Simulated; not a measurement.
## Polarisability and absorbance of two-dimensional CdF2 (model structure)

A sheet has no bulk dielectric constant, so the results for CdF2 (model structure) are given per area. The structure is a model built here, which may or may not match a known phase.

Main program and level: unnamed code; DFT, PBE, plane-wave PAW, default files, scalar-relativistic, independent-particle optical response without local fields.

## (1) Starting point

The cell holds 3 atoms: 1 Cd and 2 F. Cell: a = 3.128 Å, b = 3.128 Å, c = 28.211 Å, α = 90.0°, β = 90.0°, γ = 90.0°. All Cl replaced by F in a single layer of CdCl2. Vacuum lies along c. The height across the vacuum is the one that the program set for its solve, not the one typed.

## (2) Relaxation

Spectra hang on bond lengths, so the cell is first brought to its minimum.

This step: DFT, PBE, plane-wave PAW, default files, scalar-relativistic, relaxation.

input.yaml reads:

```yaml
crystal:
  lattice:
    - [3.12810118, 0.0, 0.0]
    - [0.0, 3.12810118, 0.0]
    - [0.0, 0.0, 18.87485745]
  atoms:
    - { symbol: Cd, position: [0.0, 0.0, 0.5] }
    - { symbol: F, position: [0.5, 0.0, 0.44157016] }
    - { symbol: F, position: [0.0, 0.5, 0.55842984] }
  periodic: [true, true, false]
kpoints:
  mp_grid: { grid: [9, 9, 1] }
scf:
  occupations: { method: fermi_dirac, width: 0.05 }
hamiltonian:
  xc: pbe
  pseudopotentials: { kind: paw }
output:
  forces: true
  stress: true
relax:
  f_tol: 0.02
  max_steps: 50
  cell: {}
```

Run with:

```bash
$ dft run input.yaml --threads 4 --pin off --max-ram 8192MiB --backend cpu --events-out ev --progress --plain --runs-dir out
```

Numbers of over 12 decimals in the logs are rounded to 6 here.

Output:

```text
Warning: crystal.periodic: the lattice vector that does not repeat stood 0.000° off the slab's normal, 18.875 Å along it as the deck builds it. The run solves the slab on a vector along the normal, 28.211 Å long, with every atom where it was (on the deck's vector they left 16.67 Å outside them, and the widest stretch free of ions among them is 1.10 Å). A fractional position that the run reports is one of the run's ce [...]
crystal.periodic: the lattice vector that does not repeat stood 0.000° off the slab's normal, 18.875 Å along it as the deck builds it. The run solves the slab on a vector along the normal, 28.211 Å long, with every atom where it was (on the deck's vector they left 16.67 Å outside them, and the widest stretch free of ions among them is 1.10 Å). A fractional position that the run reports is one of the run's cell, which [...]
Engine: dft, x86_64-unknown-linux-gnu
Pseudopotentials: kind: paw
Pseudopotential: Cd, paw, valence charge 20, recommended cutoff 420 eV (normal), Cd.paw
Pseudopotential: F, paw, valence charge 7, recommended cutoff 420 eV (normal), F.paw
Functional definition: PBE
  parameter kappa = 0.804
  parameter beta = 0.066725
  exchange = pbe_x(kappa = kappa, mu = beta*pi^2/3)
  correlation = pbe_c(beta = beta)
Crystal: 3 atoms, lattice volume = 276.049 Å³
Basis set: ecut = 420 eV, 5439 PW (Γ), exchange–correlation on 48×48×384 points (8 copies of the dense FFT grid, shifted against one another)
Bands: 21, of which v1, the nominal top of the filled ones, is band 17 counted from 1 (16 counted from 0)
Symmetry: 8 space group operations
Space group: P-4m2 (ITA 115), of the structure as read, at distance tolerance 6.5e-5 Å
k-points: 15 of 81
Non-local potential: Cd, projectors of the file, l = 0: 3, l = 1: 2, l = 2: 2, l = 3: 1
Non-local potential: F, projectors of the file, l = 0: 2, l = 1: 2, l = 2: 1
PAW form: soft (Blöchl's): semilocal exchange-correlation on the pseudo side does not see the compensation charge
PAW one-centre angular grid: Cd, 590 points (default); XC on 64 Gauss nodes
PAW one-centre angular grid: F, 110 points (default); XC on 64 Gauss nodes
Initial density: superposition of atomic densities (neutral atoms: chi_scale 0, normalization atom), corrected by the library's trained network
Initial wavefunctions: pseudopotential atomic-orbital guess
Functional: x = pbe(κ = 0.804, μ = 0.219515), c = pbe(β = 0.066725)
SCF iter   1: F=—  HF=-9869.498481 eV  |F-HF|=—  |Δ(HF+E_count)|=         —  Δρ=1.87e-3  dr2=8.90e-3  ethr=1.77e-3  ⟨swp⟩=10.5  Hψ=2152  notcnv=0
preconditioner: auto → none  [insulator: Δε(μ)=3.525 eV  Ē_g=15.524 eV  σ=0.050 eV  W_gap=1.00  n_scr=16 (ndim 8)  ℏωp=11.4 eV  f_vac=0.833  D(μ)=0.00/eV (n_scr^D=0)  ε∞_Penn≈1.5]
SCF iter   2: F=—  HF=-9869.497885 eV  |F-HF|=—  |Δ(HF+E_count)|=   5.96e-4  Δρ=1.20e-3  dr2=2.54e-3  ethr=2.62e-5  ⟨swp⟩=3.5  Hψ=936  notcnv=0
SCF iter   3: F=—  HF=-9869.497337 eV  |F-HF|=—  |Δ(HF+E_count)|=   5.48e-4  Δρ=2.70e-4  dr2=2.04e-4  ethr=7.48e-6  ⟨swp⟩=2.6  Hψ=599  notcnv=0
SCF iter   4: F=—  HF=-9869.497563 eV  |F-HF|=—  |Δ(HF+E_count)|=   2.26e-4  Δρ=9.52e-5  dr2=2.44e-5  ethr=6.01e-7  ⟨swp⟩=3.6  Hψ=693  notcnv=0
SCF iter   5: F=—  HF=-9869.497743 eV  |F-HF|=—  |Δ(HF+E_count)|=   1.80e-4  Δρ=1.73e-5  dr2=8.21e-7  ethr=7.17e-8  ⟨swp⟩=3.3  Hψ=657  notcnv=0
SCF iter   6: F=-9869.497752 eV  HF=-9869.497752 eV  |F-HF|=4.66e-8  |Δ(HF+E_count)|=   9.51e-6  Δρ=5.29e-6  dr2=2.80e-8  ethr=2.94e-10  ⟨swp⟩=8.6  Hψ=1778  notcnv=0
SCF 1 converged in 6 iterations: F = -9869.497752 eV  dr2 = 2.80e-8
  greatest PAW one-centre occupation: 1.001 electrons in one spin orbital (limit 2), on the Cd atom at site 0 (counted from 0), in its partial waves of l = 1
relax step   1: F+E_penalty+E_count = -9869.49775237 eV  Δ(F+E_penalty+E_count) = +0.000e0 eV  max|allowed force component| = 4.525e0 eV/Å  Δτ_max = 0.0000 Å  P = +21.018 N/m  Ω = 276.049 Å³  fix = [c, alpha, beta]  reactions: c +0.000 N/m  (6 SCF iters, dr2 threshold 1.00e-7 eV, accepted)
Crystal: 3 atoms, lattice volume = 303.738 Å³
Basis set: ecut = 420 eV, 6023 PW (Γ), exchange–correlation on 48×48×384 points (8 copies of the dense FFT grid, shifted against one another)
Initial density: handed on by an earlier stage of this run
Initial wavefunctions: those handed on with the density
iter 1 solved again at ethr=5.19e-4 eV; its pass at ethr=3.10e-3 eV (dr2=1.76e-1 eV) is discarded
SCF iter   1: F=—  HF=-9870.962088 eV  |F-HF|=—  |Δ(HF+E_count)|=         —  Δρ=9.78e-3  dr2=1.76e-1  ethr=5.19e-4  ⟨swp⟩=2.1  Hψ=2296  notcnv=0
preconditioner: auto → none  [insulator: Δε(μ)=3.452 eV  Ē_g=14.527 eV  σ=0.050 eV  W_gap=1.00  n_scr=16 (ndim 8)  ℏωp=10.9 eV  f_vac=0.832  D(μ)=0.00/eV (n_scr^D=0)  ε∞_Penn≈1.6]
SCF iter   2: F=—  HF=-9870.905715 eV  |F-HF|=—  |Δ(HF+E_count)|=   5.64e-2  Δρ=3.72e-3  dr2=2.56e-2  ethr=5.17e-4  ⟨swp⟩=3.9  Hψ=659  notcnv=0
SCF iter   3: F=—  HF=-9870.900044 eV  |F-HF|=—  |Δ(HF+E_count)|=   5.67e-3  Δρ=1.62e-3  dr2=3.07e-3  ethr=7.52e-5  ⟨swp⟩=2.9  Hψ=637  notcnv=0
SCF iter   4: F=—  HF=-9870.899921 eV  |F-HF|=—  |Δ(HF+E_count)|=   1.24e-4  Δρ=5.82e-4  dr2=2.63e-4  ethr=9.02e-6  ⟨swp⟩=3.4  Hψ=734  notcnv=0
SCF iter   5: F=—  HF=-9870.900185 eV  |F-HF|=—  |Δ(HF+E_count)|=   2.65e-4  Δρ=2.06e-4  dr2=3.60e-5  ethr=7.73e-7  ⟨swp⟩=2.5  Hψ=525  notcnv=0
SCF iter   6: F=—  HF=-9870.900227 eV  |F-HF|=—  |Δ(HF+E_count)|=   4.12e-5  Δρ=2.27e-5  dr2=6.88e-7  ethr=1.06e-7  ⟨swp⟩=2.8  Hψ=608  notcnv=0
SCF iter   7: F=-9870.900228 eV  HF=-9870.900228 eV  |F-HF|=3.97e-9  |Δ(HF+E_count)|=   1.04e-6  Δρ=1.74e-6  dr2=4.88e-9  ethr=8.82e-10  ⟨swp⟩=6.3  Hψ=1390  notcnv=0
SCF 2 converged in 7 iterations: F = -9870.900228 eV  dr2 = 4.88e-9
  greatest PAW one-centre occupation: 1.000 electrons in one spin orbital (limit 2), on the Cd atom at site 0 (counted from 0), in its partial waves of l = 1
relax step   2: F+E_penalty+E_count = -9870.90022768 eV  Δ(F+E_penalty+E_count) = -1.402e0 eV  max|allowed force component| = 1.259e0 eV/Å  Δτ_max = 0.1105 Å  P = +6.963 N/m  Ω = 303.738 Å³  energy of the carried Pulay correction = -1.536e-2 eV  fix = [c, alpha, beta]  reactions: c +0.000 N/m  (7 SCF iters, dr2 threshold 3.00e-7 eV, accepted)
Crystal: 3 atoms, lattice volume = 326.257 Å³
Basis set: ecut = 420 eV, 6411 PW (Γ), exchange–correlation on 48×48×384 points (8 copies of the dense FFT grid, shifted against one another)
iter 1 solved again at ethr=6.85e-5 eV; its pass at ethr=3.10e-3 eV (dr2=2.33e-2 eV) is discarded
[...]
relax step   7: F+E_penalty+E_count = -9871.31040440 eV  Δ(F+E_penalty+E_count) = -1.569e-1 eV  max|allowed force component| = 7.199e-3 eV/Å  Δτ_max = 0.0000 Å  P = +2.341 N/m  Ω = 338.602 Å³  fix = [c, alpha, beta]  reactions: c +0.000 N/m  stress off target by 2.34e0 N/m on what of the cell is left free  SCF on the basis re-selected at this cell (its energy is not comparable with the rows above)  (8 SCF iters)
relax step   8: F+E_penalty+E_count = -9871.38620186 eV  Δ(F+E_penalty+E_count) = -7.580e-2 eV  max|allowed force component| = 3.163e-3 eV/Å  Δτ_max = 0.0674 Å  P = +1.516 N/m  Ω = 359.568 Å³  energy of the carried Pulay correction = -1.337e-2 eV  fix = [c, alpha, beta]  reactions: c +0.000 N/m  (6 SCF iters, dr2 threshold 3.00e-7 eV, accepted)
relax step   9: F+E_penalty+E_count = -9871.41237587 eV  Δ(F+E_penalty+E_count) = -2.617e-2 eV  max|allowed force component| = 6.033e-2 eV/Å  Δτ_max = 0.0976 Å  P = -0.159 N/m  Ω = 390.908 Å³  energy of the carried Pulay correction = -4.545e-2 eV  fix = [c, alpha, beta]  reactions: c -0.000 N/m  (6 SCF iters, dr2 threshold 3.00e-7 eV, accepted)
relax step  10: F+E_penalty+E_count = -9871.41254403 eV  Δ(F+E_penalty+E_count) = -1.682e-4 eV  max|allowed force component| = 1.929e-2 eV/Å  Δτ_max = 0.0090 Å  P = -0.054 N/m  Ω = 391.339 Å³  energy of the carried Pulay correction = -4.589e-2 eV  fix = [c, alpha, beta]  reactions: c -0.000 N/m  (5 SCF iters, dr2 threshold 2.27e-7 eV, accepted)
relax step  11: F+E_penalty+E_count = -9871.41246655 eV  Δ(F+E_penalty+E_count) = +7.748e-5 eV  max|allowed force component| = 2.460e-4 eV/Å  Δτ_max = 0.0040 Å  P = -0.001 N/m  Ω = 391.482 Å³  energy of the carried Pulay correction = -4.604e-2 eV  fix = [c, alpha, beta]  reactions: c -0.000 N/m  (5 SCF iters, dr2 threshold 4.97e-9 eV, accepted)
relax step  12: F+E_penalty+E_count = -9871.48363339 eV  Δ(F+E_penalty+E_count) = -7.117e-2 eV  max|allowed force component| = 1.078e-4 eV/Å  Δτ_max = 0.0000 Å  P = +0.723 N/m  Ω = 391.482 Å³  fix = [c, alpha, beta]  reactions: c +0.000 N/m  stress off target by 7.23e-1 N/m on what of the cell is left free  SCF on the basis re-selected at this cell (its energy is not comparable with the rows above)  (8 SCF iters)
relax step  13: F+E_penalty+E_count = -9871.49186692 eV  Δ(F+E_penalty+E_count) = -8.234e-3 eV  max|allowed force component| = 2.399e-2 eV/Å  Δτ_max = 0.0761 Å  P = +0.022 N/m  Ω = 413.546 Å³  energy of the carried Pulay correction = -1.182e-2 eV  fix = [c, alpha, beta]  reactions: c +0.000 N/m  (6 SCF iters, dr2 threshold 3.00e-7 eV, accepted)
relax step  14: F+E_penalty+E_count = -9871.48986200 eV  Δ(F+E_penalty+E_count) = +2.005e-3 eV  max|allowed force component| = 3.208e-4 eV/Å  Δτ_max = 0.0194 Å  P = +0.002 N/m  Ω = 417.221 Å³  energy of the carried Pulay correction = -1.438e-2 eV  fix = [c, alpha, beta]  reactions: c +0.000 N/m  (6 SCF iters, dr2 threshold 3.60e-8 eV, accepted)
relax step  15: F+E_penalty+E_count = -9871.50665123 eV  Δ(F+E_penalty+E_count) = -1.679e-2 eV  max|allowed force component| = 3.176e-4 eV/Å  Δτ_max = 0.0000 Å  P = +0.098 N/m  Ω = 417.221 Å³  fix = [c, alpha, beta]  reactions: c +0.000 N/m  stress off target by 9.85e-2 N/m on what of the cell is left free  SCF on the basis re-selected at this cell (its energy is not comparable with the rows above)  (7 SCF iters)
relax step  16: F+E_penalty+E_count = -9871.50565053 eV  Δ(F+E_penalty+E_count) = +1.001e-3 eV  max|allowed force component| = 1.374e-3 eV/Å  Δτ_max = 0.0132 Å  P = +0.006 N/m  Ω = 420.744 Å³  energy of the carried Pulay correction = -1.420e-3 eV  fix = [c, alpha, beta]  reactions: c +0.000 N/m  (6 SCF iters, dr2 threshold 1.63e-8 eV, accepted)
iter 1 solved again at ethr=9.33e-7 eV; its pass at ethr=3.10e-3 eV (dr2=3.17e-4 eV) is discarded
SCF iter   1: F=—  HF=-9871.506842 eV  |F-HF|=—  |Δ(HF+E_count)|=         —  Δρ=3.39e-5  dr2=6.49e-7  ethr=9.33e-7  ⟨swp⟩=3.8  Hψ=2899  notcnv=0
eigensolver tolerance schedule: the retry pair's looser diagonalisation over-reported the residual by 487.80 of it (diagonalisation noise at 0.17 of the residual, at the tolerance the schedule requests for it); recorded, not acted on — ethr = c·dr2/N_el stays at c = 1.0e-1
preconditioner: auto → Resta (q_TF=auto, 1.794 Å⁻¹)  ε∞=1.5  [insulator: Δε(μ)=3.826 eV  Ē_g=13.631 eV  σ=0.050 eV  W_gap=1.00  n_scr=44 (ndim 8)  ℏωp=9.2 eV  f_vac=0.850  D(μ)=0.00/eV (n_scr^D=0)  ε∞_Penn≈1.5  vacuum switching on, ρ_ref=1.3e-2 e/Å³]
SCF iter   2: F=—  HF=-9871.506979 eV  |F-HF|=—  |Δ(HF+E_count)|=   1.37e-4  Δρ=1.55e-5  dr2=3.05e-7  ethr=1.91e-9  ⟨swp⟩=3.7  Hψ=793  notcnv=0
SCF iter   3: F=—  HF=-9871.507046 eV  |F-HF|=—  |Δ(HF+E_count)|=   6.69e-5  Δρ=8.56e-6  dr2=4.69e-8  ethr=8.96e-10  ⟨swp⟩=2.1  Hψ=423  notcnv=0
SCF iter   4: F=—  HF=-9871.507087 eV  |F-HF|=—  |Δ(HF+E_count)|=   4.06e-5  Δρ=5.79e-7  dr2=9.23e-10  ethr=1.38e-10  ⟨swp⟩=2.2  Hψ=550  notcnv=0
SCF iter   5: F=—  HF=-9871.507087 eV  |F-HF|=—  |Δ(HF+E_count)|=   3.27e-7  Δρ=2.16e-7  dr2=7.63e-11  ethr=2.71e-12  ⟨swp⟩=3.1  Hψ=590  notcnv=0
SCF iter   6: F=-9871.507087 eV  HF=-9871.507087 eV  |F-HF|=5.62e-9  |Δ(HF+E_count)|=   1.47e-7  Δρ=4.87e-8  dr2=4.45e-12  ethr=1.00e-12  ⟨swp⟩=7.7  Hψ=1663  notcnv=0
SCF 17 converged in 6 iterations: F = -9871.507087 eV  dr2 = 4.45e-12
relax step  17: F+E_penalty+E_count = -9871.50708700 eV  Δ(F+E_penalty+E_count) = -1.436e-3 eV  max|allowed force component| = 1.360e-3 eV/Å  Δτ_max = 0.0000 Å  P = +0.013 N/m  Ω = 420.744 Å³  fix = [c, alpha, beta]  reactions: c +0.000 N/m  stress off target by 1.31e-2 N/m on what of the cell is left free  SCF on the basis re-selected at this cell (its energy is not comparable with the rows above)  (6 SCF iters)
basis re-selected at this cell: Δ(F+E_penalty+E_count) = -1.436e-3 eV, ΔP = +0.007 N/m vs the last step (what re-selecting the basis moved, of the pressure what is left beyond the Pulay correction that the steps carried, after the strain that the cell walked since its last selection, with what the two solves' SCF thresholds leave and, on support functions, any second-order correction that the steps lacked; it is no m [...]
SCF converged after 6 iterations
Free energy (F): -9871.507087 eV
Harris-Foulkes:  -9871.507087 eV  (|F-HF|=5.62e-9)
Internal energy: -9871.507087 eV  (E = F + TS)
E sigma→0 (E₀):  -9871.507087 eV
Fermi energy:    -6.463141 eV
--- Per-component energies (eV) ---
  E_band       = -982.747252
  E_kinetic    = 915.552001
  E_local      = -48700.369737  (includes V_loc(G=0)·N_el)
  E_nonlocal   = 183.463764
  E_hartree    = 23859.048118
  E_xc         = -334.145015
  E_vxc        = -423.104782  (∫ρ·V_xc dr)
  E_paw        = -4486.857646  (= ΣΔE_a)
  E_vpaw       = -676.388821  (= ΣTr[D̂ρ^β])
  E_aug_tail   = 0.004096  (compensation charges beyond the density's cutoff)
  E_ewald      = 18691.797332
  E_smearing   = -0.000000  (= −TS)
  E_closure    = 0.000000  (closes the sum)
  Σ components = -9871.507087   (vs F -9871.507087, Δ=0.00e0)
--- Forces (eV/Å), atoms counted from 1 ---
  atom   1  Cd     0.00000000     0.00000000    -0.00000000
  atom   2  F      0.00000000     0.00000000     0.00136024
  atom   3  F      0.00000000     0.00000000    -0.00136024
  max |Σ_I F_I| component: 2.75e-16 eV/Å
--- 2D stress c σ (N/m, compression-positive) ---
        0.013057       0.000000      -0.000000
        0.000000       0.013057      -0.000000
       -0.000000      -0.000000       0.000000
  P = ½ c Tr σ = 0.0131 N/m
--- Relaxed structure (13 steps of the walk, 13 accepted, 4 SCFs on fresh bases) ---
  F+E_penalty+E_count = -9871.50708700 eV   max|allowed force component| = 1.360e-3 eV/Å   (the final SCF, on the basis selected at the relaxed cell)
  cell:  # Å, volume = 420.7439 Å³
    - [3.861859, 0.0, 0]
    - [0.0, 3.861859, 0.0]
    - [0, 0.0, 28.211420]
  atoms:
    - { symbol: Cd, position: [0, 0.0, 0.334525] }
    - { symbol: F, position: [0.500000, 0.0, 0.301331] }
    - { symbol: F, position: [0, 0.500000, 0.367719] }
```

The job ended after 14 s (4 threads of AMD EPYC 9R45, shared host; peak memory 0.69 GiB).

With the open boundary the program solves in a cell lengthened to 28.2 Å along the normal; volumes below are of that cell.

The steps of the relaxation:

```tsv
step	energy less that of the first step (eV)	largest force component (eV/Å)	volume (Å³)
1	0.0000	4.5251	276.05
2	-1.4025	1.2588	303.74
3	-1.6328	0.3305	326.26
4	-1.6521	0.0769	342.02
5	-1.6552	0.0498	339.05
6	-1.6558	0.0003	338.60
7*	-1.8127	0.0072	338.60
8	-1.8885	0.0032	359.57
9	-1.9146	0.0603	390.91
10	-1.9148	0.0193	391.34
11	-1.9147	0.0002	391.48
12*	-1.9859	0.0001	391.48
13	-1.9941	0.0240	413.55
14	-1.9921	0.0003	417.22
15*	-2.0089	0.0003	417.22
16	-2.0079	0.0014	420.74
17*	-2.0093	0.0014	420.74
```

Relaxation steps marked * repeat the geometry before them on a plane-wave basis chosen anew for their cell, so energy and pressure can jump there.

Forces are held to the 8 operations that the run works with; a distortion that breaks them can't arise in this run.

```tsv
cell as run	before	after	change
a (Å)	3.128	3.862	+23.5 %
b (Å)	3.128	3.862	+23.5 %
```

The atoms that moved most (Å, along periodic axes as changes of fractional coordinates times the final cell, across vacuum about the mean position):

```tsv
atom	dx	dy	dz	length
F3	0.000	0.000	-0.166	0.166
F2	0.000	0.000	0.166	0.166
```

Final coordinates:

```cif
data_structure
_symmetry_space_group_name_H-M 'P 1'
_symmetry_Int_Tables_number 1
_cell_length_a 3.8619
_cell_length_b 3.8619
_cell_length_c 28.2114
_cell_angle_alpha 90.000
_cell_angle_beta 90.000
_cell_angle_gamma 90.000
_cell_volume 420.74
loop_
_atom_site_label
_atom_site_type_symbol
_atom_site_fract_x
_atom_site_fract_y
_atom_site_fract_z
_atom_site_occupancy
Cd1 Cd 0.00000 0.00000 0.33453 1
F2 F 0.50000 0.00000 0.30133 1
F3 F 0.00000 0.50000 0.36772 1
```

The relaxation ends with a largest force component of 0.0014 eV/Å.

(Part 1 of 2 ends here.)

[Logs are printed without paths, hosts, clocks, repeated set-up lines and the standing remarks that a program may print on its own settings, such as how far it seeks lower states.]

[Hosts, paths, dates, database ids (printed as entryN), source tags and the programs' standing remarks are cut or masked in the printed files.]
